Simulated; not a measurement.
# B_P in AlPO4 (P3_121), charge 0, part 2 of 2

How does the lattice of AlPO4 (P3_121) respond to B_P at charge 0, and which states lie at the filling edge? The model is a cell of 72 host atoms with 1 P taken out and 1 B put in.

Plane-wave PAW DFT, PBEsol; relaxation and single points of a defect supercell.

So far: Set-up; Relaxation, PBEsol.

**3. Single point**

Level of this step: plane-wave PAW DFT, PBEsol; single point of a neutral defect supercell on the structure relaxed with PBEsol.

The relaxed structure is kept and the sampling changed to a 2×2×2 shifted mesh. This run also reports how far each state near the gap is spread.

The sampling is now a 2×2×2 shifted mesh.

q0.point/input.yaml

```yaml
crystal:
  checkpoint: "../q0.relax.run"
  host: checkpoint
basis:
  ecutwfc: 420
  xc_grid: 2
hamiltonian:
  xc: pbesol
kpoints:
  mp_grid: { grid: [2, 2, 2], shift: [0.5, 0.5, 0.5] }
scf:
  occupations: { method: fermi_dirac, width: 0.01 }
  max_iter: 80
output:
  forces: true
  eigenvalues: true
  charged_corrections:
    epsilon: [2.41, 2.41, 2.45]
    static_epsilon: 4.71
    defect_position: [0.26634, 0.26634, 0.5]
  eigenstates: { localisation: true }
  populations: true
  band_densities: [{ bands: [v1, v1] }, { bands: [c1, c1] }]
  write_density: true
  write_potential: true
  volumetric_format: npy
checkpoint:
  read: "../q0.relax.run"
  write: "../q0.point.run"
  compress: false
  write_wavefunctions: false
  write_every: 100000
```

The run is started by

```bash
dft run input.yaml --threads 4 --pin off --max-ram 7536MiB --backend cpu --events-out ev --progress --plain --runs-dir out
```

Numbers of over 12 decimals in the logs are rounded to 6 here.

Output:

```text
[...]
crystal.checkpoint: the structure is that of <dir>, a `relax` run, at its step 8: its result, under pbesol at a charge of 0 e; 72 atoms read, 0 with a starting moment; crystal.structure_sha256 for this input is
[...]
Crystal: 72 atoms, lattice volume = 946.487 Å³
Basis set: ecut = 420 eV, 18493 PW (Γ), exchange–correlation on 144×144×150 points (8 copies of the dense FFT grid, shifted against one another)
Bands: 263, of which v1, the nominal top of the filled ones, is band 191 counted from 1 (190 counted from 0)
Symmetry: 1 space group operations
[...]
k-points: 4 of 8 (time reversal used)
[...]
Stability of the state it starts from, as read at its close in the unpolarized treatment: not read negative (Ritz values of 1 − χ₀K, real part plus size of imaginary part, from 1.2 to 1.2, by its mixing steps under no symmetry)
[...]
iter 1 solved again at ethr=1.07e-5 eV; its pass at ethr=3.10e-3 eV (dr2=4.08e-2 eV) is discarded
[...]
SCF iter  47: F=-41572.694283 eV  HF=-41572.694283 eV  |F-HF|=6.70e-8  |Δ(HF+E_count)|=   6.56e-9  Δρ=2.90e-6  dr2=7.80e-8  ethr=2.62e-11  ⟨swp⟩=8.0  Hψ=6481  notcnv=0
SCF 1 converged in 47 iterations: F = -41572.694283 eV  dr2 = 7.80e-8
[...]
SCF converged after 47 iterations
Free energy (F): -41572.694283 eV
[...]
Internal energy: -41572.671139 eV  (E = F + TS)
E sigma→0 (E₀):  -41572.682711 eV
Entropy (-TS):   -0.023144 eV (-0.321 meV/atom)
Fermi energy:    2.194629 eV
[...]
--- Forces (eV/Å), atoms counted from 1 ---
  atom   1  Al     0.01787484    -0.00257665     0.00375817
  atom   2  Al    -0.00528583    -0.00967688    -0.01874853
  [... 3 atoms left out ...]
  atom   6  B      0.02336519     0.00538759     0.00347021
  [... 1 atom left out ...]
  atom   8  O     -0.00169157    -0.02233966    -0.02431823
  [... 1 atom left out ...]
  atom  10  O     -0.02321686     0.00363732     0.01416087
  [... 2 atoms left out ...]
  atom  13  O     -0.01001029     0.00585068     0.00398057
  [... 2 atoms left out ...]
  atom  16  O     -0.00761538    -0.00232774    -0.00918792
  [... 1 atom left out ...]
  atom  18  O     -0.01474051    -0.00655163     0.00015787
  atom  19  Al    -0.02117061     0.03817040     0.03414310
  [... 18 atoms left out ...]
  atom  38  Al     0.01692599    -0.00617943    -0.01634423
  [... 34 atoms left out ...]
  max |Σ_I F_I| component: 3.27e-5 eV/Å
--- Band table (eV) ---
[...]
[... further k-points left out ...]
--- Löwdin populations: 72 sites ---
  site symbol       q [e]
     0     Al      1.6119
     1     Al      1.6120
  [... 3 atoms left out ...]
     5      B      2.4047
  [... 1 atom left out ...]
     7      O      6.4899
  [... 1 atom left out ...]
     9      O      6.4899
  [... 2 atoms left out ...]
    12      O      6.4706
  [... 2 atoms left out ...]
    15      O      6.7807
  [... 1 atom left out ...]
    17      O      6.4703
    18     Al      1.6141
  [... 18 atoms left out ...]
    37     Al      1.6142
  [... 34 atoms left out ...]
  spilling = 0.014036 (of n_electrons = 382.000000)
--- Band densities, each state counted as filled ---
  window                                       electrons  max residual (eV)  cut levels
  bands: [v1, v1]                               2.000000             4.7e-9           0
  bands: [c1, c1]                               2.000000             4.8e-9           0
```

Elapsed: 3 min, on 4 threads of Arm Neoverse V2, shared host; peak memory 4.4 GiB.

Under PBEsol at a 2×2×2 shifted mesh the largest force component on this structure is 0.05 eV/Å.

States next to the filling edge at the first k-point, on the run's own zero (eigenstates.tsv). The participation number counts the atoms that a state is spread over, of 72; bands count from 0.

```csv
spin,band,energy (eV),occupation,participation,largest share on,share
both,186,1.776,2.00,31.5,O34,0.07
both,187,1.804,2.00,35.8,O54,0.06
both,188,1.826,2.00,36.6,O50,0.05
both,189,2.139,1.99,6.0,O10,0.24
both,190,2.179,1.64,6.1,O8,0.23
both,191,2.205,0.54,5.9,O13,0.22
both,192,8.366,0.00,66.5,O61,0.02
both,193,9.014,0.00,56.4,O30,0.03
both,194,9.060,0.00,52.2,O12,0.04
both,195,9.232,0.00,58.1,O66,0.03
both,196,9.652,0.00,57.6,O44,0.03
```

Valence electrons by atom (Löwdin), nearest atoms first, with the excess over far atoms of the same element, which can also hold differences between inequivalent host sites (the log counts sites from 0):

```csv
atom,distance from the centre (Å),electrons,excess
B6,0.02,2.405,-
O8,1.43,6.490,-0.297
O10,1.44,6.490,-0.297
O18,1.46,6.470,-0.317
O13,1.46,6.471,-0.317
Al19,3.01,1.614,0.008
Al38,3.02,1.614,0.009
Al2,3.04,1.612,0.006
```

Electrostatic potential energy in the ac plane at fractional y = 0.266, through the centre, with atoms of Al and P and B and O within 0.45 Å of it. With pseudopotentials it is smooth inside the atoms' cores, unlike the true potential.

Values in eV, 13 rows by 16 columns, each cell a mean:
```
  9   8   3  -8  -9  -7   5   9   9   8   3  -8  -9  -6   5   9
  9   9   8   6   5   6   8   9   9   9   8   6   5   6   8   9
  6   7   8   9   9   9   8   7   6   7   9   9   9   9   9   7
 -9  -4   6   9   9   8   4  -7  -9  -2   7   9   9   9   5  -5
 -8 -10  -3   0   8   8   1 -10  -8  -8  -6   0   7   7   2 -10
 -2   2  -7 -14 -11  -9 -32 -15  -1   2 -11 -20 -21 -14 -35 -17
  9   9   6 -18 -42 -16 -14   1   9   8   1 -33 -44 -26 -11   2
  9   9   8   4  -1   5   9   9   9   9   6  -3 -11   0   8   9
  8   9   9   9   9   9   9   9   8   9   9   8   8   9   9   9
 -7   3   8   9   9   9   7   1  -6   3   8   9   9   9   7   1
-43 -19   1   8   9   8   2 -29 -43 -20   2   8   9   8   2 -28
-24  -9 -17  -4   1   3 -18 -29 -24  -9 -16  -3   1   3 -18 -29
  6   7   1 -10  -7 -10 -22 -16   6   7   1 -10  -7 -10 -20 -14
```
Columns run along a (10.0 Å; values clipped at the 3rd and 97th percentile), rows up along c (11.0 Å). Atoms in or near the plane, at fractional coordinates: Al at (0.00, 0.66), Al at (0.26, 0.00), P at (0.00, 0.17), B at (0.26, 0.50), O at (0.41, 0.54), O at (0.44, 0.06), Al at (0.49, 0.66), Al at (0.76, 0.00), P at (0.50, 0.17), P at (0.76, 0.50), O at (0.92, 0.55), O at (0.94, 0.07).

Valence density in the ac plane at fractional y = 0.266, through the centre, with atoms of Al and P and B and O within 0.45 Å of it. It is the smooth field of the valence electrons, not physical close to the nuclei.

Values in e/Å³, 13 rows by 16 columns, each cell a mean:
```
0.0 0.0 0.1 0.1 0.1 0.1 0.2 0.1 0.0 0.0 0.1 0.1 0.1 0.1 0.2 0.1
0.1 0.0 0.0 0.1 0.1 0.1 0.0 0.0 0.1 0.0 0.0 0.1 0.2 0.1 0.0 0.0
0.4 0.2 0.1 0.0 0.0 0.0 0.0 0.2 0.3 0.2 0.0 0.0 0.0 0.0 0.0 0.1
0.3 0.2 0.1 0.1 0.0 0.0 0.1 0.2 0.3 0.2 0.1 0.1 0.0 0.0 0.0 0.1
0.1 0.3 0.9 0.8 0.2 0.1 0.4 0.3 0.1 0.4 1.2 0.9 0.2 0.2 0.4 0.3
0.2 0.3 1.3 1.5 0.6 1.3 4.2 1.8 0.2 0.4 1.6 1.5 0.6 1.4 4.4 2.1
0.1 0.1 0.2 0.5 0.5 1.0 2.2 0.9 0.1 0.1 0.3 0.5 0.3 0.9 1.7 0.7
0.0 0.0 0.1 0.3 0.4 0.2 0.1 0.0 0.0 0.0 0.1 0.3 0.5 0.2 0.1 0.0
0.2 0.1 0.0 0.1 0.1 0.0 0.0 0.1 0.2 0.1 0.0 0.1 0.1 0.1 0.0 0.1
1.0 0.4 0.1 0.0 0.0 0.0 0.1 0.4 0.9 0.4 0.1 0.0 0.0 0.0 0.1 0.5
0.5 0.7 0.6 0.3 0.1 0.1 0.2 0.5 0.5 0.7 0.6 0.3 0.1 0.1 0.2 0.5
0.6 0.9 2.0 1.0 0.2 0.4 2.4 2.5 0.7 0.8 1.8 0.9 0.2 0.4 2.4 2.4
0.3 0.2 0.4 0.3 0.1 0.5 2.8 2.4 0.3 0.2 0.4 0.3 0.1 0.5 2.6 2.1
```
Columns run along a (10.0 Å), rows up along c (11.0 Å). Atoms in or near the plane, at fractional coordinates: Al at (0.00, 0.66), Al at (0.26, 0.00), P at (0.00, 0.17), B at (0.26, 0.50), O at (0.41, 0.54), O at (0.44, 0.06), Al at (0.49, 0.66), Al at (0.76, 0.00), P at (0.50, 0.17), P at (0.76, 0.50), O at (0.92, 0.55), O at (0.94, 0.07).

**4. A variation**

The same structure is run with another model, to see what that does to the forces and levels; the change is named below.

q0.try0/input.yaml

```yaml
crystal:
  lattice:
    - [9.957685, 6.0e-08, 0.0]
    - [-4.97884255, 8.62360814, 0.0]
    - [0.0, 0.0, 11.02217119]
  atoms:
    - { symbol: Al, position: [0.2309883, 0.00240155, 0.33848362] }
    - { symbol: Al, position: [0.00305351, 0.23139316, 0.66154501] }
[... 3 atom lines left out ...]
    - { symbol: B, position: [0.26498318, 0.26433081, 0.50023212] }
[... 1 atom line left out ...]
    - { symbol: O, position: [0.28837927, 0.41137587, 0.45645236] }
[... 1 atom line left out ...]
    - { symbol: O, position: [0.4117209, 0.28644417, 0.54373047] }
[... 2 atom lines left out ...]
    - { symbol: O, position: [0.20675504, 0.14841191, 0.40528286] }
    - { symbol: O, position: [0.35653508, 0.06247415, 0.73118706] }
[... 1 atom line left out ...]
    - { symbol: O, position: [0.06353589, 0.35533194, 0.26881054] }
[... 1 atom line left out ...]
    - { symbol: O, position: [0.14963733, 0.20729648, 0.59553516] }
    - { symbol: Al, position: [0.23662102, 0.49262535, 0.33761497] }
[... 18 atom lines left out ...]
    - { symbol: Al, position: [0.49388759, 0.2357919, 0.66252681] }
[... 7 atom lines left out ...]
    - { symbol: O, position: [0.91666526, 0.28965279, 0.55104739] }
[... 25 atom lines left out ...]
    - { symbol: O, position: [0.64877709, 0.70944509, 0.60284518] }
  host:
    repeats: [2, 2, 1]
    atoms:
      - { symbol: Al, position: [0.46717172, 0.0, 0.33333333] }
      - { symbol: Al, position: [0.0, 0.46717172, 0.66666667] }
      # ... 16 more atoms of the perfect host
basis:
  ecutwfc: 420
  xc_grid: 2
hamiltonian:
  xc: lda
kpoints:
  mp_grid: { grid: [1, 1, 1], shift: [0.25, 0.25, 0.25] }
scf:
  occupations: { method: fixed }
  lower_state_search: standard
  max_iter: 80
output:
  forces: true
  eigenvalues: true
  charged_corrections:
    epsilon: [2.41, 2.41, 2.45]
    static_epsilon: 4.71
    defect_position: [0.26634, 0.26634, 0.5]
```

Output:

```text
[...]
Crystal: 72 atoms, lattice volume = 946.487 Å³
Basis set: ecut = 420 eV, 18493 PW (Γ), exchange–correlation on 144×144×150 points (8 copies of the dense FFT grid, shifted against one another)
Bands: 263, of which v1, the nominal top of the filled ones, is band 191 counted from 1 (190 counted from 0)
Symmetry: 1 space group operations
[...]
k-points: 1
[...]
SCF iter   1: F=—  HF=-41010.560596 eV  |F-HF|=—  |Δ(HF+E_count)|=         —  Δρ=2.31e-2  dr2=5.97e0  ethr=1.77e-3  ⟨swp⟩=5.0  Hψ=1059  notcnv=0  defer=70
[...]
SCF iter   8: F=—  HF=-41008.989968 eV  |F-HF|=—  |Δ(HF+E_count)|=   1.60e-1  Δρ=6.79e-3  dr2=3.96e-1  ethr=1.97e-4  ⟨swp⟩=2.0  Hψ=257  notcnv=0  defer=28
automatic band count: iteration 8 solves 221 bands in place of 263: the levels show a gap, and the empty bands left out lie too high to hold charge; the band table lists the bands solved (type scf.n_extra_bands for more)
SCF iter   9: F=—  HF=-41008.987744 eV  |F-HF|=—  |Δ(HF+E_count)|=   2.22e-3  Δρ=1.05e-2  dr2=7.54e-1  ethr=1.04e-4  ⟨swp⟩=4.0  Hψ=487  notcnv=0  defer=70
[...]
SCF iter  28: F=-41008.973494 eV  HF=-41008.973495 eV  |F-HF|=7.13e-8  |Δ(HF+E_count)|=   1.15e-8  Δρ=3.56e-6  dr2=9.27e-8  ethr=2.62e-11  ⟨swp⟩=21.0  Hψ=1971  notcnv=0
SCF 1 converged in 28 iterations: F = -41008.973494 eV  dr2 = 9.27e-8
[...]
SCF converged after 28 iterations
Free energy (F): -41008.973494 eV
[...]
Internal energy: -41008.973494 eV  (E = F + TS)
E sigma→0 (E₀):  -41008.973494 eV
Fermi energy:    1.910243 eV
[...]
--- Forces (eV/Å), atoms counted from 1 ---
  atom   1  Al    -0.00781281     0.00078895    -0.00109206
  atom   2  Al     0.00427596    -0.00378569     0.00408812
  [... 3 atoms left out ...]
  atom   6  B      0.00254432    -0.00159945    -0.00111840
  [... 1 atom left out ...]
  atom   8  O     -0.04456811    -0.20216833    -0.09034736
  [... 1 atom left out ...]
  atom  10  O     -0.14774620    -0.13225362     0.09449766
  [... 2 atoms left out ...]
  atom  13  O      0.16029407     0.04623977     0.13188793
  [... 2 atoms left out ...]
  atom  16  O      0.16407827    -0.11386837    -0.19658431
  [... 1 atom left out ...]
  atom  18  O     -0.04025944     0.16204832    -0.13539340
  atom  19  Al    -0.03332387     0.00668533    -0.00098097
  [... 18 atoms left out ...]
  atom  38  Al     0.01912414    -0.02264742    -0.00498043
  [... 34 atoms left out ...]
  max |Σ_I F_I| component: 2.20e-5 eV/Å
--- Band table (eV) ---
[...]
```

Wall time 25 s (4 threads); peak memory 1.5 GiB; 93 s of CPU time.

The change under test: scf.lower_state_search = "standard" and hamiltonian.xc = "lda" (was "pbesol"). Keys that steer the run, such as step limits, occupations and the start, can differ too, as the input shows.

With another functional, other potentials or another cell content the total energies don't compare. The largest force component is 0.281 eV/Å, against 0.008 at the end of the first run.

From the caveats of place-levels on the PBEsol run of this state at a 2×2×2 shifted mesh, each cut to its opening words:

- charge 0: its displacements don't fall off away from the defect: farther atoms stand 0.043 Å off the host's places

**5. Results**

```yaml
charge: 0
total_moment: none, the run has no spin polarisation
energy_over_the_lowest_state_of_this_charge_uncorrected: 0.46 eV
energy_gained_in_the_first_finished_relaxation_of_this_state_as_set_up: 3.87 eV, from the randomly displaced start
largest_displacement_from_the_ideal_sites: 0.11 Å
neighbours_of_b6: O 1.45, O 1.45, O 1.45, O 1.45, Al 3.02, Al 3.02, Al 3.04, Al 3.04 Å
move_of_b6_off_its_site: 0.02 Å
states_at_the_filling_edge: filled in part
```

In words: At charge 0 the cell relaxes by 3.87 eV from its start (a figure that depends in part on that start) in its first finished relaxation; after the last one (PBEsol) atoms stand up to 0.11 Å from the ideal sites. place-levels (PBEsol) holds charge 0 at 2 μB (lowest) and 0 μB (0.46 eV over the lowest), and puts (0/−1) at 1.38 eV above the valence top, with a gap of 5.66 eV. Another run of this charge, with another spin or start, lies 0.46 eV lower under PBEsol at a 2×2×2 shifted mesh, so this is not the ground state. The energy fell by 3.865 eV from the randomly displaced start; against the sites as typed, O8 ends farthest off, by 0.11 Å, once the mean shift is taken out. Under PBEsol at a 2×2×2 shifted mesh, some levels at the filling edge are filled in part, under a smearing of 0.01 eV. Limits: PBEsol makes the gap too small and tends to spread out bound carriers.

[Logs are printed without paths, hosts, clocks, repeated set-up lines and the standing remarks that a program may print on its own settings, such as how far it seeks lower states.]

[Hosts, paths, dates, database ids (printed as entryN), source tags and the programs' standing remarks are cut or masked in the printed files.]

[A defect's name tells the site on which it was built; relaxed atoms can leave that site.]

[For some hosts the program warned that the k-mesh of the response run may be too coarse for force constants and the static dielectric constant; such warnings are not shown here.]
